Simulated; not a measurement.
# Formation energy and levels of the hydrogen interstitial H_i (6-fold void) in BN (P6_3mc)

Aim: at which Fermi levels does H_i (6-fold void) in BN (P6_3mc) change its charge? The model is a cell of 128 host atoms with 1 H put in.

Method: place-levels on r2SCAN runs: charge-transition levels and formation energies with image-charge correction and potential alignment at the atomic sites; PAW set soft_1.

## 1. The structure

The cell holds 129 atoms: 64 B, 64 N and 1 H. Cell: a = 12.182 Å, b = 12.182 Å, c = 9.832 Å, α = 126.2°, β = 126.2°, γ = 92.6°. It derives from BN (space group P6_3mc). Nearest the centre at fractional (0.047, 0.047, 0.000): H129 at 0.00 Å, B116 at 1.67 Å, N58 at 1.67 Å, B1 at 1.67 Å, N11 at 1.67 Å, B67 at 1.67 Å, N9 at 1.67 Å, B87 at 1.97 Å.

Known beforehand: the electronic dielectric constant, (4.59, 4.59, 4.76), and the static one, (6.67, 6.67, 7.23), computed on the host (DFPT, PBEsol, on the r2SCAN cell), and a cell off the functional's own equilibrium shifts the ionic part.

The cell's shortest repeat is 9.8 Å.

## 2. What was run first

A transition level is the Fermi level at which two charge states cost the same, so each charge needs its own total energy, at its own relaxed structure.

Each atom starts 0.05 Å or so off its site in a random direction: a symmetric start keeps its symmetry, and would miss off-centre moves and Jahn–Teller distortions. Forces are taken at one point at (¼, ¼, ¼). The cell holds 1 electron more than the neutral one, with a uniform background that keeps it neutral on the whole.

The sampling was tested on the host first: at the k-points planned (1x1x1 shifted 0.25 0.25 0.25) its energy lies -0.007 eV an atom from the dense-mesh value, under the bound of 0.02 eV set for this test; that bounds the host's error, not the defect's.

One state's input; the others differ in charge, spin, start and seed, and in occupations where the table says so.

Input file qm1.relax/input.yaml:

```yaml
crystal:
  lattice:
    - [-3.81497882, 2.20257905, 4.20687859]
    - [3.81497882, -2.20257905, 4.20687859]
    - [1.27165961, 2.20257905, -4.20687859]
  atoms:
    - { symbol: B, position: [0.33368227, 0.16701561, 0.5] }
    - { symbol: B, position: [0.33368227, 0.66701561, 0.0] }
    - { symbol: B, position: [0.83368227, 0.16701561, 0.0] }
    - { symbol: B, position: [0.83368227, 0.66701561, 0.5] }
    - { symbol: B, position: [0.41701561, 0.08368227, 0.0] }
    - { symbol: B, position: [0.41701561, 0.58368227, 0.5] }
    - { symbol: B, position: [0.91701561, 0.08368227, 0.5] }
    - { symbol: B, position: [0.91701561, 0.58368227, 0.0] }
    - { symbol: "N", position: [0.02098439, 0.35431773, 0.0] }
    - { symbol: "N", position: [0.02098439, 0.85431773, 0.5] }
    - { symbol: "N", position: [0.52098439, 0.35431773, 0.5] }
    - { symbol: "N", position: [0.52098439, 0.85431773, 0.0] }
    - { symbol: "N", position: [0.10431773, 0.27098439, 0.5] }
    - { symbol: "N", position: [0.10431773, 0.77098439, 0.0] }
    - { symbol: "N", position: [0.60431773, 0.27098439, 0.0] }
    - { symbol: "N", position: [0.60431773, 0.77098439, 0.5] }
  supercell: [2, 2, 2]
  defects: [{ interstitial: { symbol: H, position: [0.047, 0.047, 0.0] } }]
total_charge: -1
basis:
  ecutwfc: 500
  xc_grid: 2
hamiltonian:
  xc: r2scan
  pseudopotentials: { kind: paw, paw: { folder: soft_1 } }
kpoints:
  mp_grid: { grid: [1, 1, 1], shift: [0.25, 0.25, 0.25] }
scf:
  occupations: { method: fixed }
  max_iter: 80
output:
  forces: true
  charged_corrections: { epsilon: [4.59, 4.59, 4.76], static_epsilon: [6.67, 6.67, 7.23] }
relax:
  f_tol: 0.02
  max_steps: 80
  random_displacement: { amplitude: 0.05, seed: 6600 }
checkpoint:
  write: "../qm1.relax.run"
  compress: false
  write_wavefunctions: true
  write_every: 100000
```

Launch:

```sh
$ dft run input.yaml --threads 8 --pin off --max-ram 22609MiB --backend cpu --events-out ev --progress --plain --runs-dir out
```

Defect states can disperse in a cell of this size, so the energy is taken again at a 2×2×2 shifted mesh, on the relaxed structure.

The run of this state that the levels use, under r2SCAN:

Input file qm1.point/input.yaml:

```yaml
crystal:
  checkpoint: "../qm1.relax.run"
  host: checkpoint
total_charge: -1
basis:
  ecutwfc: 500
  xc_grid: 2
hamiltonian:
  xc: r2scan
  pseudopotentials: { kind: paw, paw: { folder: soft_1 } }
kpoints:
  mp_grid: { grid: [2, 2, 2], shift: [0.5, 0.5, 0.5] }
scf:
  occupations: { method: fermi_dirac, width: 0.01 }
  max_iter: 80
output:
  forces: true
  eigenvalues: true
  charged_corrections:
    epsilon: [4.59, 4.59, 4.76]
    static_epsilon: [6.67, 6.67, 7.23]
    defect_position: [0.047, 0.047, 0.0]
  eigenstates: { localisation: true }
  populations: true
  band_densities: [{ bands: [v1, v1] }, { bands: [c1, c1] }]
  write_density: true
  write_potential: true
  volumetric_format: npy
  elf: true
checkpoint:
  read: "../qm1.relax.run"
  write: "../qm1.point.run"
  compress: false
  write_wavefunctions: false
  write_every: 100000
```

Relaxations under r2SCAN at one point at (¼, ¼, ¼); times on 8 threads of Arm Neoverse V2, shared host:

```tsv
charge	moment (μB)	occupations	outcome	steps	largest displacement against the far atoms (Å)	time
−1	0	fixed	converged	11	0.44	5.3 min
0	1	fixed	converged	5	0.17	5.9 min
+1	0	fixed	converged	17	1.15	6.9 min
```

Single points under r2SCAN at a 2×2×2 shifted mesh; times on 8 threads of Arm Neoverse V2, shared host:

```tsv
charge	moment (μB)	occupations	outcome	time
−1	0	fermi-dirac	converged	8.7 min
0	1	fermi-dirac	converged	4.9 min
+1	0	fermi-dirac	converged	2.2 min
```

Distances (Å) from H129 to the nearest atoms after relaxation with r2SCAN:

```tsv
charge	moment (μB)	1.	2.	3.	4.	5.	6.
−1	0	B 1.14	B 1.58	B 1.58	N 1.81	N 1.81	N 1.82
0	1	B 1.59	B 1.59	B 1.59	N 1.78	N 1.78	N 1.78
+1	0	N 1.01	B 1.40	N 1.73	B 1.86	B 1.87	N 2.23
```

## 3. Placing the levels, r2SCAN

A charged cell interacts with its images and the background, and its potential has another zero than the host's. place-levels removes the first by a point-charge model, screened by the static dielectric constant since the ions have relaxed around the charge, and the second by comparing potentials at atoms far from the defect.

The host is a run of the defect-free crystal in the same cutoffs, grids and k-points, so that basis and sampling errors cancel in part in the differences. Its band edges come from a run of the primitive cell that searches the zone for them. The host is run in a cell of 16 atoms on a matching mesh. Chemical potentials are energies per atom of H (H2 molecule), run with the same functional and cutoff.

Input file levels.point.yaml:

```yaml
host:
  run: host.point.run
  levels_from: { run: edges.point.run }
states: [qm1.point.run, q0_M1.point.run, qp1.point.run]
geometry_from:
  qm1.point.run: qm1.relax.run
  q0_M1.point.run: q0_M1.relax.run
  qp1.point.run: qp1.relax.run
  host.point.run: host.relax.run
chemical_potentials:
  H:
    energy: -15.945394
    dataset: "<sha256 of the dataset>"
epsilon: [4.59, 4.59, 4.76]
static_epsilon: [6.67, 6.67, 7.23]
vertical:
  - { from: qm1.point.run, to: qm1.point_neutral.run }
  - { from: qp1.point.run, to: qp1.point_neutral.run }
```

Launch:

```sh
$ dft place-levels levels.point.yaml -- --threads 8 --pin off --max-ram 22609MiB
```

Numbers of over 12 decimals in the logs are rounded to 6 here.

Output:

```text
[... repeated set-up lines and file paths are left out, and long positions are rounded to six places ...]
(+1/0) 3.153 eV above the valence edge, 2.566 eV under the conduction edge; not on the lower envelope
(0/-1) 2.981 eV above the valence edge, 2.738 eV under the conduction edge; not on the lower envelope
(+1/-1) 3.067 eV above the valence edge, 2.652 eV under the conduction edge: charges between them are lowest nowhere
formation energy of charge +1: +2.142 eV with the Fermi level at the valence edge
formation energy of charge 0: +5.295 eV with the Fermi level at the valence edge
formation energy of charge -1: +8.276 eV with the Fermi level at the valence edge
vertical -1 to 0: no energy, since no alignment is typed
  the change from vertical[0].from (qm1.point.run) to vertical[0].to (qm1.point_neutral.run): by its potential at epsilon [4.59, 4.59, 4.76] it stands at 0.951 0.072 1.000, with an rms radius of about 1.7 Å (1.1 1.0 0.8 Å across the planes of the cell's [...]
vertical +1 to 0: no energy, since no alignment is typed
  the change from vertical[1].from (qp1.point.run) to vertical[1].to (qp1.point_neutral.run): by its potential at epsilon [4.59, 4.59, 4.76] it stands at 0.255 0.305 0.297, with an rms radius of about 1.8 Å (1.2 0.8 1.0 Å across the planes of the cell's [...]
  edges by r2scan of host.levels_from (edges.point.run), its mesh sampled to repeats of 29.45 Å (the valence edge +0.104 eV and the conduction edge -0.328 eV from those of the host's own run), gap 5.719 eV; the host is sampled to repeats of 20.35 Å
  the defect's cells are sampled to repeats of 20.35 Å, like sampling
  charge +1: -34839.1537 eV with its correction of +0.339 eV, at epsilon [6.67, 6.67, 7.23], aligned at sites: -0.0134 eV, mean over 44 atomic sites at or beyond 4.92 Å from the defect at [0.0470, 0.0470, 0.0000], with -0.002535 for the charge's moments and [...]
  charge 0: +0.000 eV for its dipole among its images, +0.001 omitted
  charge -1: -34810.5874 eV with its correction of +0.260 eV, at epsilon [6.67, 6.67, 7.23], aligned at sites: +0.0724 eV, mean over 44 atomic sites at or beyond 4.92 Å from the defect at [0.0470, 0.0470, 0.0000], with -0.007949 for the charge's moments and [...]
  of states[2] (qp1.point.run): it parts from the run at its places by a charge that spreads by about 1 Å along one vector (0.9 Å or more is wide), by its potential at epsilon [4.59, 4.59, 4.76], taken for that of held ions (one typed too small widens it), [...]
  of states[1] (q0_M1.point.run): stability_check_not_made
  of states[0] (qm1.point.run): the far atoms show a dipole or second moment of the defect's charge, for which the correction takes or leaves out 0.051 eV: further moments aren't read, and the relaxed atoms' own pattern can pass for one, so compare a larger [...]
  of vertical[0].to (qm1.point_neutral.run): stability_check_not_made
  of vertical[1].from (qp1.point.run): it parts from the run at its places by a charge that spreads by about 1 Å along one vector (0.9 Å or more is wide), by its potential at epsilon [4.59, 4.59, 4.76], taken for that of held ions (one typed too small widens [...]
  of vertical[1].to (qp1.point_neutral.run): stability_check_not_made
```

It took 0.42 s on 8 threads of Arm Neoverse V2, shared host.

Under r2SCAN the gap is 5.72 eV, (+1/0) 3.15, (0/−1) 2.98 eV; the steps are inverted, so the lowest state changes at (+1/−1) 3.07 eV.

Levels between the charges placed, in eV above the valence top:

```tsv
	gap (eV)	(+1/0)	(0/−1)
r2SCAN	5.72	3.15	2.98
```

Corrections by state:

```tsv
charge	moment (μB)	image terms and alignment (eV)	band filling (eV)	ε used	over the lowest of its charge, as the program ranks them, band filling apart (eV)
+1	0.0	0.339	-	principal values (6.67, 6.67, 7.23)	0.000
0	1.0	0.000	-	-	0.000
−1	0.0	0.260	-	principal values (6.67, 6.67, 7.23)	0.000
```

The charged structures listed were also run neutral, and place-levels reads from each pair, by the potential or the spins, how wide the charge is by which they differ; that can be the carrier of either run.

```tsv
charge	rms radius (Å)	spread where it is widest against the cell (Å)	wide from (Å)	reading
+1	1.8	1.02	0.88	wide
−1	1.7	0.81	0.88	narrow
```

The neutral runs of these pairs need not share the spin of the lowest neutral state, and very wide values only mean spread over the cell.

From the program's caveats on the states, each cut to its opening words:

- charge +1: it parts from the run at its places by a charge that spreads by about 1 Å along one vector (0.9 Å or more is wide), by its potential at epsilon [4.59, 4.59, [...]
- charge 0 (1 μB): flagged: stability check not made
- charge −1: the far atoms show a dipole or second moment of the defect's charge, for which the correction takes or leaves out 0.051 eV: further moments aren't read, and [...]

The host's formation energy from the elements is -1.301 eV per atom; it sets how far the chemical potentials can move.

Limit set by the element alone; other compounds of these elements are not counted. Chemical potentials from the elements' reference states: B 0.00 eV, N -2.60 eV, H 0.00 eV. Formation energy by charge state (B-rich; gap 5.72 eV):

```tsv
charge	at valence top (eV)	at conduction bottom (eV)	correction included (eV)
+1	2.14	7.86	0.34
0	5.30	5.30	0.00
−1	8.28	2.56	0.26
```

```json
{"Fermi level (eV)": "0.00", "lowest formation energy (eV)": "2.14"}
{"Fermi level (eV)": "0.52", "lowest formation energy (eV)": "2.66"}
{"Fermi level (eV)": "1.04", "lowest formation energy (eV)": "3.18"}
{"Fermi level (eV)": "1.56", "lowest formation energy (eV)": "3.70"}
{"Fermi level (eV)": "2.08", "lowest formation energy (eV)": "4.22"}
{"Fermi level (eV)": "2.60", "lowest formation energy (eV)": "4.74"}
{"Fermi level (eV)": "3.12", "lowest formation energy (eV)": "5.15"}
{"Fermi level (eV)": "3.64", "lowest formation energy (eV)": "4.63"}
{"Fermi level (eV)": "4.16", "lowest formation energy (eV)": "4.12"}
{"Fermi level (eV)": "4.68", "lowest formation energy (eV)": "3.60"}
{"Fermi level (eV)": "5.20", "lowest formation energy (eV)": "3.08"}
{"Fermi level (eV)": "5.72", "lowest formation energy (eV)": "2.56"}
```

Limit set by the element alone; other compounds of these elements are not counted. Chemical potentials from the elements' reference states: N 0.00 eV, B -2.60 eV, H 0.00 eV. Formation energies (N-rich), with the Fermi level at the valence top and at the conduction bottom (gap 5.72 eV):

```tsv
charge	at valence top (eV)	at conduction bottom (eV)	correction included (eV)
+1	2.14	7.86	0.34
0	5.30	5.30	0.00
−1	8.28	2.56	0.26
```

(Fermi level (eV), lowest formation energy (eV)): (0.00, 2.14), (0.52, 2.66), (1.04, 3.18), (1.56, 3.70), (2.08, 4.22), (2.60, 4.74), (3.12, 5.15), (3.64, 4.63), (4.16, 4.12), (4.68, 3.60), (5.20, 3.08), (5.72, 2.56)

## 4. The same at the relaxations' own k-points

The relaxations' own energies give the levels at their sampling, for comparison.

Input file levels.relax_mesh.yaml:

```yaml
host:
  run: host.relax.run
  levels_from: { run: edges.relax.run }
states: [qm1.relax.run, q0_M1.relax.run, qp1.relax.run]
chemical_potentials:
  H:
    energy: -15.945394
    dataset: "<sha256 of the dataset>"
```

Launch:

```sh
$ dft place-levels levels.relax_mesh.yaml -- --threads 8 --pin off --max-ram 22609MiB
```

Output:

```text
[...]
formation energy of charge +1: +2.140 eV with the Fermi level at the valence edge
formation energy of charge 0: +5.302 eV with the Fermi level at the valence edge
formation energy of charge -1: +8.301 eV with the Fermi level at the valence edge
  edges by r2scan of host.levels_from (edges.relax.run), its mesh sampled to repeats of 29.45 Å (the valence edge +0.516 eV and the conduction edge -0.724 eV from those of the host's own run), gap 5.719 eV; the host is sampled to repeats of 10.17 Å
[... the lines on each state left out ...]
```

It took 0.15 s on 8 threads.

Levels between neighbouring charges, in eV above the valence top:

```tsv
	gap (eV)	(+1/0)	(0/−1)
one point at (¼, ¼, ¼)	5.72	3.16	3.00
a 2×2×2 shifted mesh	5.72	3.15	2.98
```

Going from one point at (¼, ¼, ¼) to a 2×2×2 shifted mesh moves the levels that carry no band-filling term by up to 0.02 eV and formation energies against the elements by up to 0.02 eV.

## 5. Levels against the band edges, PBEsol

PBEsol on the same structure is run to see how far the result rests on the functional, though not on the errors that semilocal functionals share; the sampling changes too, to one point at (¼, ¼, ¼), so differences hold both changes.

Input file qm1.pbesol/input.yaml:

```yaml
crystal:
  checkpoint: "../qm1.relax.run"
  host: checkpoint
total_charge: -1
basis:
  ecutwfc: 420
  xc_grid: 2
hamiltonian:
  xc: pbesol
  pseudopotentials: { kind: paw, paw: { folder: soft_1 }, xc_functional: pbe }
kpoints:
  mp_grid: { grid: [1, 1, 1], shift: [0.25, 0.25, 0.25] }
scf:
  occupations: { method: fermi_dirac, width: 0.01 }
  max_iter: 80
output:
  forces: true
  eigenvalues: true
  charged_corrections:
    epsilon: [4.59, 4.59, 4.76]
    static_epsilon: [6.67, 6.67, 7.23]
    defect_position: [0.047, 0.047, 0.0]
  eigenstates: { localisation: true }
  populations: true
  band_densities: [{ bands: [v1, v1] }, { bands: [c1, c1] }]
  write_density: true
  write_potential: true
  volumetric_format: npy
  elf: true
checkpoint:
  write: "../qm1.pbesol.run"
  compress: false
  write_wavefunctions: false
  write_every: 100000
```

Elapsed: 21 s, on 8 threads; peak memory 2 GiB; 2.6 min of CPU time.

Input file levels.pbesol.yaml:

```yaml
host:
  run: host.pbesol.run
  levels_from: { run: edges.pbesol.run }
states: [qm1.pbesol.run, q0_M1.pbesol.run, qp1.pbesol.run]
geometry_from:
  qm1.pbesol.run: qm1.relax.run
  q0_M1.pbesol.run: q0_M1.relax.run
  qp1.pbesol.run: qp1.relax.run
  host.pbesol.run: host.relax.run
chemical_potentials:
  H:
    energy: -15.609228
    dataset: "<sha256 of the dataset>"
```

Launch:

```sh
$ dft place-levels levels.pbesol.yaml -- --threads 8 --pin off --max-ram 22609MiB
```

Output:

```text
(+1/0) 2.746 eV above the valence edge, 2.203 eV under the conduction edge
(0/-1) 2.829 eV above the valence edge, 2.119 eV under the conduction edge
formation energy of charge +1: +2.111 eV with the Fermi level at the valence edge
formation energy of charge 0: +4.857 eV with the Fermi level at the valence edge
formation energy of charge -1: +7.686 eV with the Fermi level at the valence edge
  edges by pbesol of host.levels_from (edges.pbesol.run), its mesh sampled to repeats of 29.45 Å (the valence edge +0.500 eV and the conduction edge -0.715 eV from those of the host's own run), gap 4.948 eV; the host is sampled to repeats of 10.17 Å
[... the lines on each state left out ...]
```

Elapsed: 0.27 s, on 8 threads.

Under PBEsol the gap is 4.95 eV, (+1/0) 2.75, (0/−1) 2.83 eV.

## 6. The ladder

Levels between neighbouring charges, in eV above each run's own valence top:

```tsv
	gap (eV)	(+1/0)	(0/−1)	CPU time a state at this stage (restarts are quicker than cold starts)
r2SCAN, 2×2×2 shifted mesh	5.72	3.15	2.98	23 min
PBEsol on r2SCAN structures, (¼, ¼, ¼)	4.95	2.75	2.83	3.7 min
```

## 7. Results

```yaml
gap_of_the_host: 5.72 eV (r2SCAN)
level_plus_1_over_0: 3.15 eV above the valence top, not a change between lowest states
level_0_minus_1: 2.98 eV above the valence top, not a change between lowest states
level_plus_1_minus_1: 3.07 eV above the valence top
lowest_of_the_charges_placed_just_above_the_valence_top_0p02_ev: +1
lowest_of_the_charges_placed_just_below_the_conduction_bottom_0p02_ev: −1
lowest_formation_energy_at_mid_gap_of_the_charges_run_b_rich: 5.00 eV
lowest_formation_energy_at_mid_gap_of_the_charges_run_n_rich: 5.00 eV
```

**Reading.** Of the charges placed (−1, 0 and +1), the lowest changes at 3.07 eV (+1/−1) above the valence top, in a gap of 5.72 eV. (+1/−1) passes over charge 0, which lies 0.09 eV above the two there; a lower structure or spin state of it, if missed, would change that. Charges above +1 and below −1 were not placed, so these runs say nothing of levels that involve them. States placed: +1 at 0 μB; 0 at 1 μB; −1 at 0 μB. Other spin states or structures, where not listed, weren't placed. At charge +1 the atom put in ends up to 1.1 Å from its starting place, so the name tells the start alone and the levels can join different sites. H is taken at its element; compounds, which aren't counted here, bound the chemical potentials and would shift these formation energies. Going from one point at (¼, ¼, ¼) to a 2×2×2 shifted mesh moves the levels that carry no band-filling term by up to 0.02 eV and formation energies against the elements by up to 0.02 eV. Limits: r2SCAN makes the gap too small and tends to spread out bound carriers; where a gas molecule sets a chemical potential or the host's formation energy, its binding is uncorrected; force components of up to 0.15 eV/Å remain in a run at the final settings.

[Logs are printed without paths, hosts, clocks, repeated set-up lines and the standing remarks that a program may print on its own settings, such as how far it seeks lower states.]

[Hosts, paths, dates, database ids (printed as entryN), source tags and the programs' standing remarks are cut or masked in the printed files.]

[Where a table of states has a column of steps, it counts the stored structures, which are thinned; the runs took as many ionic steps or more.]

[A defect's name tells the site on which it was built; relaxed atoms can leave that site.]

[For some hosts the program warned that the k-mesh of the response run may be too coarse for force constants and the static dielectric constant; such warnings are not shown here.]
